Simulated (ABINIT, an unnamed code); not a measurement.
**TaAlO4 (Cmmm): G0W0 on several meshes in ABINIT**

How does the mesh move the gap of TaAlO4 (Cmmm)?

Program: ABINIT 10.8.3. Level of theory: LDA and many-body steps on it, plane waves. Results are calculated unless marked as measured.

Report form: the programs' logs are mostly left out.

**1. Starting point**

The structure is orthorhombic, space group Cmmm (No. 65). The conventional cell has a = 6.449 Å, b = 6.560 Å, c = 3.014 Å, α = 90.00°, β = 90.00°, γ = 90.00°. Nearest to Ta lie 6 O at 1.99 to 2.00 Å. Nearest to Al lie 6 O at 1.95 to 1.96 Å. O has 2 Al at 1.95 Å and 1 Ta at 1.99 Å nearest. Nearest to O lie 1 Al at 1.96 Å and 2 Ta at 2.00 Å. Farther neighbours and most contacts between anions are not listed.

The cell and positions are those that the Materials Project relaxed with its own functionals (PBE, PBE+U or r2SCAN), kept fixed. Spin-orbit coupling is left out unless a step names it.

**2. Empty states on the mesh, 2×2×4 mesh, 131 bands**

This step: ABINIT 10.8.3; DFT, LDA, plane waves, norm-conserving pseudopotentials.

The sums over transitions need many empty states on a uniform mesh; this step solves for them.

run.abi

```
acell 3*1.0 Angstrom
rprim 
  3.224356000000 -3.279989000000 0.000000000000
  3.224356000000 3.279989000000 0.000000000000
  0.000000000000 0.000000000000 3.013948000000
ntypat 3
znucl 73 13 8
natom 6
typat 1 2 3 3 3 3
xred 
  0.000000000000 0.000000000000 0.000000000000
  0.500000000000 0.500000000000 0.500000000000
  0.691802000000 0.691802000000 0.000000000000
  0.798437000000 0.201563000000 0.500000000000
  0.201563000000 0.798437000000 0.500000000000
  0.308198000000 0.308198000000 0.000000000000
pp_dirpath "pseudos"
pseudos "Ta.upf, Al.upf, O.upf"
ecut 36
ngkpt 2 2 4
nshiftk 1
shiftk 0 0 0
kptopt 1
chksymbreak 0
irdden 1
istwfk *1
nband 131
prtvol 0
optdriver 6
gwr_task "HDIAGO"
paral_kgb 0
occopt 1
indata_prefix "in"
outdata_prefix "out"
tmpdata_prefix "tmp"
```

On the command line:

```
> OMP_NUM_THREADS=1 mpirun -n 4 abinit run.abi > log
```

Elapsed: 2.2 min, on 4 MPI ranks of Intel Xeon Platinum 8488C (Sapphire Rapids), shared host; peak memory 4.5 GiB.

This step gave:

- gap: 1.715 eV
- k of the valence top: 0, 0, 0
- k of the conduction bottom: 0, 0, 0
- least direct gap: 1.715 eV
- k points computed: 9
- lowest point of the top converged band, above the valence top: 69.2128 eV

On this mesh the gap is 1.715 eV.

The density comes from a self-consistent run that is not shown.

**3. Screening, 2×2×4 mesh, 62 bands, screening to 114.3 eV**

The RPA dielectric matrix is built and inverted for each q.

This step: RPA screening on LDA, plane waves, norm-conserving pseudopotentials.

Changes to run.abi since step 2:

```diff
@@ -24,10 +24,11 @@
 chksymbreak 0
-irdden 1
 istwfk *1
-nband 131
-prtvol 0
-optdriver 6
-gwr_task "HDIAGO"
-paral_kgb 0
 occopt 1
+irdwfk 1
+optdriver 3
+nband 62
+ecuteps 4.2
+inclvkb 2
+awtr 1
+symchi 1
 indata_prefix "in"
```

The job ended after 23 s (4 MPI ranks; peak memory 0.97 GiB).

Numbers from this step:

```yaml
eps_infinity_with_local_fields_on_this_mesh_along_the_program_s_q_direction: 5.463
the_same_without_local_fields: 5.856
plasma_frequency: 29.41 eV
plane_waves_in_the_screening_matrix: 181
```

Local fields lower ε∞ by 7 %. On a Γ-centred mesh this coarse the value itself is usually too large, while a short band sum pulls it down.

**4. 2×2×4**

The self-energy is evaluated for the states that the input lists, and the levels follow from it, in one-shot runs by the linearised quasiparticle equation.

This step: G0W0 on LDA, plane waves, norm-conserving pseudopotentials.

Changes to run.abi since step 3:

```diff
@@ -27,8 +27,15 @@
 irdwfk 1
-optdriver 3
+optdriver 4
 nband 62
+gwcalctyp 0
+ecutsigx 36
+symsigma 1
+nkptgw 1
+kptgw 
+  0.0000000000 0.0000000000 0.0000000000
+bdgw 
+  19 22
 ecuteps 4.2
-inclvkb 2
-awtr 1
-symchi 1
+irdscr 1
+ppmodel 1
 indata_prefix "in"
```

The job ended after 3.9 s (4 MPI ranks; peak memory 0.66 GiB).

Numbers from this step:

| Property | Result |
| --- | --- |
| G0W0 gap on the points computed | 3.635 eV |
| starting gap on the mesh | 1.715 eV |
| k of the valence top | 0, 0, 0 |
| k of the conduction bottom | 0, 0, 0 |
| Z at the valence top | 0.783 |
| Z at the conduction bottom | 0.828 |
| least direct G0W0 gap on the computed points | 3.635 eV |

The gap on the mesh goes from 1.72 eV to 3.63 eV, a correction of +1.92 eV.

**5. Empty states on the mesh, 2×2×2 mesh, 68 bands**

This step: DFT, LDA, plane waves, norm-conserving pseudopotentials.

Changes to run.abi since step 4:

```diff
@@ -19,3 +19,3 @@
 ecut 36
-ngkpt 2 2 4
+ngkpt 2 2 2
 nshiftk 1
@@ -24,18 +24,10 @@
 chksymbreak 0
+iscf -2
+irdden 1
 istwfk *1
-occopt 1
-irdwfk 1
-optdriver 4
-nband 62
-gwcalctyp 0
-ecutsigx 36
-symsigma 1
-nkptgw 1
-kptgw 
-  0.0000000000 0.0000000000 0.0000000000
-bdgw 
-  19 22
-ecuteps 4.2
-irdscr 1
-ppmodel 1
+nband 68
+nbdbuf 6
+tolwfr 1e-09
+nstep 60
+prtvol 0
 indata_prefix "in"
```

It took 17 s on 4 MPI ranks; peak memory 0.35 GiB.

Numbers from this step:

| Quantity | Value |
| --- | --- |
| gap | 1.715 eV |
| k of the valence top | 0, 0, 0 |
| k of the conduction bottom | 0, 0, 0 |
| least direct gap | 1.715 eV |
| k points computed | 6 |
| lowest point of the top converged band, above the valence top | 36.19 eV |

On this mesh the gap is 1.715 eV.

**6. Screening, 2×2×2 mesh, 62 bands, screening to 114.3 eV**

This step: RPA screening on LDA, plane waves, norm-conserving pseudopotentials.

Changes to run.abi since step 5:

```diff
@@ -24,10 +24,11 @@
 chksymbreak 0
-iscf -2
-irdden 1
 istwfk *1
-nband 68
-nbdbuf 6
-tolwfr 1e-09
-nstep 60
-prtvol 0
+occopt 1
+irdwfk 1
+optdriver 3
+nband 62
+ecuteps 4.2
+inclvkb 2
+awtr 1
+symchi 1
 indata_prefix "in"
```

It took 12 s on 4 MPI ranks; peak memory 0.79 GiB.

Numbers from this step:

```
ε∞ with local fields, on this mesh, along the program's q direction : 6.694
the same without local fields                                       : 7.239
plasma frequency                                                    : 29.41 eV
plane waves in the screening matrix                                 : 181
```

**7. 2×2×2**

This step: G0W0 on LDA, plane waves, norm-conserving pseudopotentials.

Changes to run.abi since step 6:

```diff
@@ -27,8 +27,15 @@
 irdwfk 1
-optdriver 3
+optdriver 4
 nband 62
+gwcalctyp 0
+ecutsigx 36
+symsigma 1
+nkptgw 1
+kptgw 
+  0.0000000000 0.0000000000 0.0000000000
+bdgw 
+  19 22
 ecuteps 4.2
-inclvkb 2
-awtr 1
-symchi 1
+irdscr 1
+ppmodel 1
 indata_prefix "in"
```

Wall time 3.5 s (4 MPI ranks); peak memory 0.52 GiB.

Numbers from this step:

```
G0W0 gap on the points computed              : 3.603 eV
starting gap on the mesh                     : 1.715 eV
k of the valence top                         : 0, 0, 0
k of the conduction bottom                   : 0, 0, 0
Z at the valence top                         : 0.786
Z at the conduction bottom                   : 0.832
least direct G0W0 gap on the computed points : 3.603 eV
```

Against G0W0 in ABINIT (2×2×4 mesh, 62 bands, screening to 114.3 eV, Godby-Needs plasmon pole), the gap moves by −0.032 eV.

**8. Empty states on the mesh, 4×4×4 mesh, 68 bands**

This step: DFT, LDA, plane waves, norm-conserving pseudopotentials.

Changes to run.abi since step 7:

```diff
@@ -19,3 +19,3 @@
 ecut 36
-ngkpt 2 2 2
+ngkpt 4 4 4
 nshiftk 1
@@ -24,18 +24,10 @@
 chksymbreak 0
+iscf -2
+irdden 1
 istwfk *1
-occopt 1
-irdwfk 1
-optdriver 4
-nband 62
-gwcalctyp 0
-ecutsigx 36
-symsigma 1
-nkptgw 1
-kptgw 
-  0.0000000000 0.0000000000 0.0000000000
-bdgw 
-  19 22
-ecuteps 4.2
-irdscr 1
-ppmodel 1
+nband 68
+nbdbuf 6
+tolwfr 1e-09
+nstep 60
+prtvol 0
 indata_prefix "in"
```

It took 47 s on 4 MPI ranks; peak memory 0.43 GiB; 3.1 min of CPU time.

This step gave:

| Quantity | Value |
| --- | --- |
| gap | 1.715 eV |
| k of the valence top | 0, 0, 0 |
| k of the conduction bottom | 0, 0, 0 |
| least direct gap | 1.715 eV |
| k points computed | 21 |
| lowest point of the top converged band, above the valence top | 36.03 eV |

On this mesh the gap is 1.715 eV.

**9. Screening, 4×4×4 mesh, 62 bands, screening to 114.3 eV**

This step: RPA screening on LDA, plane waves, norm-conserving pseudopotentials.

Changes to run.abi since step 8:

```diff
@@ -24,10 +24,11 @@
 chksymbreak 0
-iscf -2
-irdden 1
 istwfk *1
-nband 68
-nbdbuf 6
-tolwfr 1e-09
-nstep 60
-prtvol 0
+occopt 1
+irdwfk 1
+optdriver 3
+nband 62
+ecuteps 4.2
+inclvkb 2
+awtr 1
+symchi 1
 indata_prefix "in"
```

The job ended after 2.3 min (4 MPI ranks; peak memory 1.6 GiB; 9.3 min of CPU time).

This step gave:

| Item | Value |
| --- | --- |
| ε∞ with local fields, on this mesh, along the program's q direction | 5.377 |
| the same without local fields | 5.766 |
| plasma frequency | 29.41 eV |
| plane waves in the screening matrix | 181 |

**10. 4×4×4**

This step: G0W0 on LDA, plane waves, norm-conserving pseudopotentials.

Changes to run.abi since step 9:

```diff
@@ -27,8 +27,15 @@
 irdwfk 1
-optdriver 3
+optdriver 4
 nband 62
+gwcalctyp 0
+ecutsigx 36
+symsigma 1
+nkptgw 1
+kptgw 
+  0.0000000000 0.0000000000 0.0000000000
+bdgw 
+  19 22
 ecuteps 4.2
-inclvkb 2
-awtr 1
-symchi 1
+irdscr 1
+ppmodel 1
 indata_prefix "in"
```

Elapsed: 5.6 s, on 4 MPI ranks; peak memory 1.2 GiB.

Numbers from this step:

```yaml
g0w0_gap_on_the_points_computed: 3.737 eV
starting_gap_on_the_mesh: 1.715 eV
k_of_the_valence_top: 0, 0, 0
k_of_the_conduction_bottom: 0, 0, 0
least_direct_g0w0_gap_on_the_computed_points: 3.737 eV
```

Against G0W0 in ABINIT (2×2×4 mesh, 62 bands, screening to 114.3 eV, Godby-Needs plasmon pole), the gap moves by +0.102 eV.

**11. The runs together**

Times are wall times on 4 MPI ranks of Intel Xeon Platinum 8488C (Sapphire Rapids), shared host, good to a factor of about two. A run's time includes the screening step that it read.

```csv
run,mesh,bands,screening cutoff (eV),DFT gap (eV),gap on the mesh (eV),direct (eV),ε∞ used,time
2×2×4,2×2×4,62,114.3,1.715,3.635,3.635,5.46,27 s
2×2×2,2×2×2,62,114.3,1.715,3.603,3.603,6.69,15 s
4×4×4,4×4×4,62,114.3,1.715,3.737,3.737,5.38,2.4 min
```

**12. What came out**

```
2×2×4        : 3.635 eV
2×2×2        : 3.603 eV
4×4×4        : 3.737 eV
known limits : not at the basis limit; no spin-orbit coupling; coarse k mesh
```

**Reading.** 2×2×2: −0.032 eV against 2×2×4. 4×4×4: +0.102 eV against 2×2×4. Bands and cutoff are finite, so the gap is not at the basis limit. The miss can reach some tenths of an eV and take either sign; the mesh is an error of its own. In the G0W0 runs levels were corrected at 1 k point alone, so a gap called «on the mesh» is the least over those, and an edge elsewhere would be missed. The 2×2×4 mesh is coarse for this cell, which bears on the long-range parts of exchange and screening. The many-body steps are scalar-relativistic: spin-orbit coupling is not in them.

[Paths, hosts, dates, memory and timing lines, banners, echoed tables and standing remarks are left out of the program output.]

[Logs are printed without paths, hosts, clocks, repeated set-up lines and the standing remarks that a program may print on its own settings, such as how far it seeks lower states.]

[Runs of the session that timed out or met a known fault of the program may be left out.]

[Hosts, paths, dates, database ids (printed as entryN), source tags and the programs' standing remarks are cut or masked in the printed files.]

[G0W0 gaps are taken among the corrected bands and points alone; a level outside them can change the order at an edge.]

[Where the unnamed code stands beside ABINIT at settings called matched, ABINIT's density can come from a denser mesh and the files from another edition; pairs whose starting gaps differed by over 0.03 eV were left out, so agreement reads better than it is.]
